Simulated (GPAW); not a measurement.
# Core-hole calculation of the F K edge in BaF2 (Frankdicksonite, Fm-3m), part 3 of 3

How does the F K edge of BaF2 (Frankdicksonite, Fm-3m) move when the bonds are compressed or stretched?

GPAW 26.7.0; X-ray absorption from dipole matrix elements to empty bands, plane-wave PAW LDA.

So far. Step 4 (Spectrum with FCH, F atom 2): The hole costs E(hole) − E(ground) = 682.33 eV, and the lowest empty level of the hole cell on the spectrum's mesh lies at 7.72 eV, which puts the zero at 690.04 eV. One term is added: -9.89 eV, since the hole is spin-paired here and a spin-polarised one costs that much less in the free atom (computed apart). The photon energy is then 680.15 eV.

### Step 8. Spectrum with FCH, F atom 2

Shorter bonds are expected to push antibonding states and scattering resonances up, and longer ones down; the cell is scaled to test that.

Changed against the first core-hole run: volume scale from 1 to 1.03.

xas.py

```python
import numpy as np
from ase import Atoms
from ase.parallel import parprint, paropen
from gpaw import GPAW, PW, FermiDirac, Mixer, MixerDif, setup_paths
from gpaw.test import gen
setup_paths.insert(0, '.')
gen('F', name='fch1s', xcname='LDA', corehole=(1, 0, 1), write_xml=True)
from gpaw.mpi import world
world.barrier()

atoms = Atoms('Ba4F8',
    cell=[[0, -6.26149112, 0],
     [-6.26149112, 0, 0],
     [0, 0, -6.26149112]],
    scaled_positions=[[0, 0, 0],
     [0.5, 0, 0.5],
     [0, 0.5, 0.5],
     [0.5, 0.5, 0],
     [0.25, 0.25, 0.25],
     [0.75, 0.25, 0.75],
     [0.25, 0.75, 0.75],
     [0.75, 0.75, 0.25],
     [0.75, 0.75, 0.75],
     [0.25, 0.75, 0.25],
     [0.75, 0.25, 0.25],
     [0.25, 0.25, 0.75]],
    pbc=True)
atoms.calc = calc = GPAW(legacy_gpaw=True, mode=PW(500), xc='LDA', setups={4: 'fch1s'},
    kpts={'size': (3, 3, 3), 'gamma': True}, occupations=FermiDirac(0.02),
    charge=0, mixer=Mixer(0.1, 5, 50), maxiter=150,
    convergence={'density': 0.0001}, txt='scf.txt')
energy = atoms.get_potential_energy() + calc.get_reference_energy()
ef = calc.get_fermi_level()
out = dict(energy=energy, fermi=ef, forces=atoms.get_forces().tolist())
parprint(f'all-electron energy {energy:.4f} eV, Fermi level {ef:.4f} eV')
ev = np.array([[calc.get_eigenvalues(k, s) for k in range(len(calc.get_ibz_k_points()))] for s in range(calc.get_number_of_spins())])
out['homo'], out['lumo'], out['counts'] = ev[ev < ef].max(), ev[ev > ef].min(), sorted(set((ev < ef).sum((0, 2)).tolist()))
out['filled'] = (ev[:, 0] < ef).sum(1).tolist()

from ase.units import Ha
from gpaw.xas import dipole_matrix_elements
nb = int(calc.get_number_of_electrons() / 2) + 149
top, nb = nb, nb + 8 + nb // 12
nscf = calc.fixed_density(kpts={'size': (4, 4, 4), 'gamma': True}, nbands=nb,
    convergence={'bands': top, 'eigenstates': 1e-5}, maxiter=60, txt='nscf.txt')
cell = atoms.cell.array
ops = [cell.T @ U.T @ np.linalg.inv(cell.T) for U in nscf.wfs.kd.symmetry.op_scc]
filled = [48]  # bands filled in the ground state, by spin
E = np.arange(-6, 34, 0.1)
fwhm = np.interp(E, [4, 25], [0.9, 3.5])
Y, X, zero, highest = 0, 0, 1e9, 1e9
for spin in range(nscf.get_number_of_spins()):
    wfs = nscf.wfs
    A = dipole_matrix_elements(wfs.setups[4])
    eps = np.zeros((wfs.kd.nibzkpts, nb))
    d = np.zeros((3, A.shape[1], wfs.kd.nibzkpts, nb), complex)
    for kpt in wfs.kpt_u:
        if kpt.s == spin and 4 in kpt.P_ani:
            eps[kpt.k] = kpt.eps_n * Ha
            d[:, :, kpt.k] = (kpt.weight * wfs.nspins / 2) ** 0.5 * np.inner(A, kpt.P_ani[4])
    world.sum(eps)
    world.sum(d)
    T = np.einsum('amkn,bmkn->abkn', d, d.conj()).real
    T = sum(np.einsum('ai,ijkn,bj->abkn', R, T, R) for R in ops) / len(ops)
    empty = np.ones_like(eps, bool) & (np.arange(nb) >= filled[spin])
    zero, highest = min(zero, eps[empty].min()), min(highest, eps[:, top - 1].min())
    lines = [(eps, T, empty)] if spin == 0 else lines + [(eps, T, empty)]
for eps, T, empty in lines:
    f = np.einsum('aakn->akn', T).reshape(3, -1)
    x = eps.ravel() - zero
    w = np.interp(x, E, fwhm) / 2.35482
    g = np.exp(-0.5 * ((E[:, None] - x) / w) ** 2) / (w * (2 * np.pi) ** 0.5)
    Y = Y + (f * empty.ravel()) @ g.T
    X = X + (f * ~empty.ravel()) @ g.T
out.update(E=E.round(2).tolist(), xas=Y.tolist(), xes=X.tolist(), zero=zero, valid=highest - zero, nk=len(eps), nb=nb)
for i in range(0, len(E), 10):
    parprint(f'{E[i]:7.2f}', *(f'{v:10.3e}' for v in Y[:, i]))
import json
with paropen('out.json', 'w') as f:
    json.dump(out, f)
```

Run with:

```console
$ OMP_NUM_THREADS=1 mpirun -n 2 gpaw python xas.py
```

Numbers of over 12 decimals in the logs are rounded to 6 here.

Log:

```text
Input parameters:
  convergence: {density: 0.0001}
  kpts: {gamma: True,
         size: (3, 3, 3)}
  maxiter: 150
  mixer: {backend: pulay,
          beta: 0.1,
          method: separate,
          nmaxold: 5,
          weight: 50}
  mode: {ecut: 500.0,
         name: pw}
  occupations: {fixmagmom: False,
                name: fermi-dirac,
                width: 0.02}
  setups: {4: fch1s}

Initialize ...

[...]
*p    :    -0.212468
*d    :     0.000000
--------------------------------

Diagonalizing with gridspacing h=0.050

state   all-electron     PAW
-------------------------------
2s:      -1.877741    -1.879888
2p:      -1.212468    -1.215269
*d:                   -0.058611
*f:                   -0.013370
-------------------------------
all-electron energy -905413.2546 eV, Fermi level 3.3291 eV
[...]
32.00  2.721e-05  2.721e-05  2.721e-05
  33.00  2.298e-05  2.298e-05  2.298e-05
[key lines of the parts left out:]
Converged after 18 iterations.
Dipole moment: (0.751124, 0.751124, 0.751124) |e|*Ang
Free energy:    -93.810929
Fermi level: 3.32905
```

Elapsed: 5.4 min, on 2 MPI ranks of Arm Neoverse V1, shared host; peak memory 0.53 GiB.

```
E (eV)  first run  this run
  -2.0       0.00      0.00
  -1.0       0.00      0.00
   0.0       0.05      0.04
   1.0       1.61      1.52
   2.0       0.78      0.88
   3.0       1.24      1.26
   4.0       1.60      1.72
   5.0       2.39      2.06
   6.0       0.37      0.37
   7.0       0.73      0.84
   8.0       0.98      0.89
   9.0       0.55      0.56
  10.0       0.76      0.80
  11.0       0.75      0.73
  12.0       0.64      0.65
  13.0       0.69      0.74
  14.0       0.92      0.98
  15.0       1.05      1.05
  16.0       1.01      1.00
  17.0       1.07      1.13
  18.0       1.24      1.24
  19.0       1.13      1.05
  20.0       0.83      0.75
  21.0       0.61      0.61
  22.0       0.63      0.69
  23.0       0.81      0.92
  24.0       1.04      1.13
  25.0       1.14      1.15
  26.0       1.07      1.04
  27.0       0.98      1.00
  28.0       1.01      1.10
  29.0       1.16      1.21
  30.0       1.22      1.18
  31.0       1.11      1.00
```

Against the first run the r.m.s. difference is 8 %. The highest intensity below 16 eV goes from 4.7 eV (2.77) to 4.6 eV (2.73).

The photon energy of the zero moves by -0.14 eV.

### Step 9. Reference energy of the supercell

The cell changes for the next run, so it gets a reference energy of its own.

The cell differs from the one that the last finished run ended in (a 6.261 → 6.381 Å, b 6.261 → 6.381 Å, c 6.261 → 6.381 Å).

scf.py

```python
import numpy as np
from ase import Atoms
from ase.parallel import parprint, paropen
from gpaw import GPAW, PW, FermiDirac, Mixer, MixerDif, setup_paths
from gpaw.test import gen
setup_paths.insert(0, '.')
gen('F', name='nch1s', xcname='LDA', corehole=(1, 0, 0), write_xml=True)
from gpaw.mpi import world
world.barrier()

atoms = Atoms('Ba4F8',
    cell=[[0, -6.38078621, 0],
     [-6.38078621, 0, 0],
     [0, 0, -6.38078621]],
    scaled_positions=[[0, 0, 0],
     [0.5, 0, 0.5],
     [0, 0.5, 0.5],
     [0.5, 0.5, 0],
     [0.25, 0.25, 0.25],
     [0.75, 0.25, 0.75],
     [0.25, 0.75, 0.75],
     [0.75, 0.75, 0.25],
     [0.75, 0.75, 0.75],
     [0.25, 0.75, 0.25],
     [0.75, 0.25, 0.25],
     [0.25, 0.25, 0.75]],
    pbc=True)
atoms.calc = calc = GPAW(legacy_gpaw=True, mode=PW(500), xc='LDA', setups={4: 'nch1s'},
    kpts={'size': (3, 3, 3), 'gamma': True}, occupations=FermiDirac(0.02),
    charge=0, mixer=Mixer(0.1, 5, 50), maxiter=150,
    convergence={'density': 0.0001}, txt='scf.txt')
energy = atoms.get_potential_energy() + calc.get_reference_energy()
ef = calc.get_fermi_level()
out = dict(energy=energy, fermi=ef, forces=atoms.get_forces().tolist())
parprint(f'all-electron energy {energy:.4f} eV, Fermi level {ef:.4f} eV')
ev = np.array([[calc.get_eigenvalues(k, s) for k in range(len(calc.get_ibz_k_points()))] for s in range(calc.get_number_of_spins())])
out['homo'], out['lumo'], out['counts'] = ev[ev < ef].max(), ev[ev > ef].min(), sorted(set((ev < ef).sum((0, 2)).tolist()))
out['filled'] = (ev[:, 0] < ef).sum(1).tolist()
import json
with paropen('out.json', 'w') as f:
    json.dump(out, f)
```

Run with:

```console
$ OMP_NUM_THREADS=1 mpirun -n 2 gpaw python scf.py
```

Log:

```text
Input parameters:
  convergence: {density: 0.0001}
  kpts: {gamma: True,
         size: (3, 3, 3)}
  maxiter: 150
  mixer: {backend: pulay,
          beta: 0.1,
          method: separate,
          nmaxold: 5,
          weight: 50}
  mode: {ecut: 500.0,
         name: pw}
  occupations: {fixmagmom: False,
                name: fermi-dirac,
                width: 0.02}
  setups: {4: nch1s}

Initialize ...

[...]
2s(2) :    -1.089490     1.062936
*s    :    -0.089490
2p(5) :    -0.415007     0.777410
*p    :     0.584993
*d    :     0.000000
--------------------------------

Diagonalizing with gridspacing h=0.050

state   all-electron     PAW
-------------------------------
2s:      -1.089490    -1.091166
2p:      -0.415007    -0.417133
*d:                    0.051257
*f:                    0.077758
-------------------------------
all-electron energy -906095.2438 eV, Fermi level 2.6049 eV
[key lines of the parts left out:]
Converged after 20 iterations.
Dipole moment: (0.000000, 0.000000, 0.000000) |e|*Ang
Free energy:    -72.479296
Fermi level: 2.60494
```

Run time: 39 s. Hardware: 2 MPI ranks; peak memory 0.29 GiB.

Reference energy: -906095.244 eV with the cores included.

### Step 10. Spectrum with FCH, F atom 2

Shorter bonds are expected to push antibonding states and scattering resonances up, and longer ones down; the cell is scaled to test that.

Changed against the first core-hole run: volume scale from 1 to 1.09.

Changes to xas.py since step 8:

```diff
@@ -11,5 +11,5 @@
 atoms = Atoms('Ba4F8',
-    cell=[[0, -6.26149112, 0],
-     [-6.26149112, 0, 0],
-     [0, 0, -6.26149112]],
+    cell=[[0, -6.38078621, 0],
+     [-6.38078621, 0, 0],
+     [0, 0, -6.38078621]],
     scaled_positions=[[0, 0, 0],
@@ -41,3 +41,3 @@
 from gpaw.xas import dipole_matrix_elements
-nb = int(calc.get_number_of_electrons() / 2) + 149
+nb = int(calc.get_number_of_electrons() / 2) + 157
 top, nb = nb, nb + 8 + nb // 12
```

Run with:

```console
$ OMP_NUM_THREADS=1 mpirun -n 2 gpaw python xas.py
```

Log:

```text
Input parameters:
  convergence: {density: 0.0001}
  kpts: {gamma: True,
         size: (3, 3, 3)}
  maxiter: 150
  mixer: {backend: pulay,
          beta: 0.1,
          method: separate,
          nmaxold: 5,
          weight: 50}
  mode: {ecut: 500.0,
         name: pw}
  occupations: {fixmagmom: False,
                name: fermi-dirac,
                width: 0.02}
  setups: {4: fch1s}

Initialize ...

[...]
*p    :    -0.212468
*d    :     0.000000
--------------------------------

Diagonalizing with gridspacing h=0.050

state   all-electron     PAW
-------------------------------
2s:      -1.877741    -1.879888
2p:      -1.212468    -1.215269
*d:                   -0.058611
*f:                   -0.013370
-------------------------------
all-electron energy -905412.3031 eV, Fermi level 2.7657 eV
[...]
32.00  2.259e-05  2.259e-05  2.259e-05
  33.00  1.992e-05  1.992e-05  1.992e-05
[key lines of the parts left out:]
Converged after 23 iterations.
Dipole moment: (0.789155, 0.789155, 0.789155) |e|*Ang
Free energy:    -92.859402
Fermi level: 2.76566
```

Wall time 6.4 min (2 MPI ranks); peak memory 0.56 GiB; 13 min of CPU time.

```
E (eV)  first run  this run
  -2.0       0.00      0.00
  -1.0       0.00      0.00
   0.0       0.05      0.02
   1.0       1.61      1.31
   2.0       0.78      1.08
   3.0       1.24      1.31
   4.0       1.60      2.01
   5.0       2.39      1.39
   6.0       0.37      0.43
   7.0       0.73      0.99
   8.0       0.98      0.71
   9.0       0.55      0.64
  10.0       0.76      0.84
  11.0       0.75      0.72
  12.0       0.64      0.70
  13.0       0.69      0.85
  14.0       0.92      1.05
  15.0       1.05      1.04
  16.0       1.01      1.04
  17.0       1.07      1.22
  18.0       1.24      1.17
  19.0       1.13      0.88
  20.0       0.83      0.66
  21.0       0.61      0.67
  22.0       0.63      0.89
  23.0       0.81      1.13
  24.0       1.04      1.21
  25.0       1.14      1.12
  26.0       1.07      1.05
  27.0       0.98      1.13
  28.0       1.01      1.22
  29.0       1.16      1.17
  30.0       1.22      0.99
```

Against the first run the r.m.s. difference is 23 %. The highest intensity below 16 eV goes from 4.7 eV (2.77) to 4.5 eV (2.65).

The photon energy of the zero moves by -0.40 eV.

### Step 11. The volumes side by side

```
volume  nearest distance (Å)  shift of the zero (eV)  maximum 1 (eV above own zero)  maximum 2 (eV above own zero)  maximum 3 (eV above own zero)  maximum 4 (eV above own zero)
  0.97                 2.658                   +0.15                            1.2                            4.8                            7.8                           18.5
     1                 2.685                   +0.00                            1.3                            4.7                            7.7                           18.2
  1.03                 2.711                   -0.14                            1.3                            4.6                            7.5                           17.9
  1.09                 2.763                   -0.40                            1.4                            4.5                            7.2                           17.4
```

The curves, each shifted by its zero's change so that they share one photon-energy axis, counted from the zero at V × 1:

```
E (eV)  V × 0.97  V × 1  V × 1.03  V × 1.09
  -2.0      0.00   0.00      0.00      0.00
  -1.0      0.00   0.00      0.00      0.00
   0.0      0.03   0.05      0.09      0.18
   1.0      1.43   1.61      1.75      1.96
   2.0      0.88   0.78      0.74      0.82
   3.0      1.13   1.24      1.32      1.50
   4.0      1.46   1.60      1.94      2.65
   5.0      2.81   2.39      1.59      0.53
   6.0      0.51   0.37      0.38      0.62
   7.0      0.53   0.73      0.93      1.00
   8.0      1.06   0.98      0.81      0.58
   9.0      0.63   0.55      0.58      0.76
  10.0      0.66   0.76      0.82      0.80
  11.0      0.79   0.75      0.71      0.70
  12.0      0.64   0.64      0.65      0.73
  13.0      0.63   0.69      0.77      0.95
  14.0      0.83   0.92      1.00      1.07
  15.0      1.02   1.05      1.05      1.01
  16.0      1.02   1.01      1.01      1.11
  17.0      1.02   1.07      1.15      1.24
  18.0      1.19   1.24      1.23      1.07
  19.0      1.23   1.13      1.01      0.77
  20.0      0.98   0.83      0.71      0.63
  21.0      0.68   0.61      0.61      0.74
  22.0      0.58   0.63      0.72      0.99
  23.0      0.69   0.81      0.96      1.19
  24.0      0.91   1.04      1.14      1.18
  25.0      1.09   1.14      1.14      1.08
  26.0      1.11   1.07      1.03      1.07
  27.0      1.00   0.98      1.01      1.17
  28.0      0.94   1.01      1.12      1.22
  29.0      1.04   1.16      1.22      1.11
  30.0      1.19   1.22      1.16      0.92
```

### Step 12. Summary of results

```yaml
absorber_and_edge: F K, atom 2 of the ground-state input (counted from 1)
surroundings: 4 Ba at 2.68 Å (tetrahedral, site symmetry -43m)
highest_intensity_below_16_ev: 4.7 eV above the zero, height 2.77
photon_energy_of_the_zero_with_the_added_terms: 680.2 eV (raw 690.0 eV; LDA puts this hole about 5 eV below PBE, itself good to a few eV)
```

From V × 0.97 to V × 1.09 the nearest distance grows by 0.105 Å and the zero moves by -0.55 eV. Above their own zero, the maxima move from 1.2 to 1.4 eV, from 4.8 to 4.5 eV, from 7.8 to 7.2 eV and from 18.5 to 17.4 eV. The one highest in energy moves most, in the direction that the rule ΔE·R² ≈ constant for scattering resonances gives. The F K edge of atom 2, with 4 Ba at 2.68 Å (tetrahedral, site symmetry -43m), has its highest intensity of the first 16 eV at 4.7 eV above the zero, near 685 eV in photon energy (LDA puts this hole about 5 eV below PBE, itself good to a few eV), 2.8 times the mean level of the first 20 eV (Gaussian full width 0.9 eV up to 4 eV, rising linearly to 3.5 eV at 25 eV). The holes are only 6.2 Å apart, so the shape is probably not converged with cell size; no larger cell was run here. The mesh is coarse (0.25 Å⁻¹ between points), so small maxima may be mesh ripples. Lifetime broadening is put in by hand, and intensities beyond about 20 eV depend on it and on the partial waves. The structure is a published determination, not relaxed.

[Banner, clock and machine lines of the logs are left out without a mark of their own.]

[Logs are printed without paths, hosts, clocks, repeated set-up lines and the standing remarks that a program may print on its own settings, such as how far it seeks lower states.]

[Hosts, paths, dates, database ids (printed as entryN), source tags and the programs' standing remarks are cut or masked in the printed files.]

[Lists of maxima count a maximum above −3 eV only where it reaches 4 % of the highest in the window and stands out from its surroundings by 2 % of it (1.5 % where it reaches 55 %); shoulders and weaker maxima are passed over, and of the rest the first, up to two pre-edge ones and the few strongest are named.]
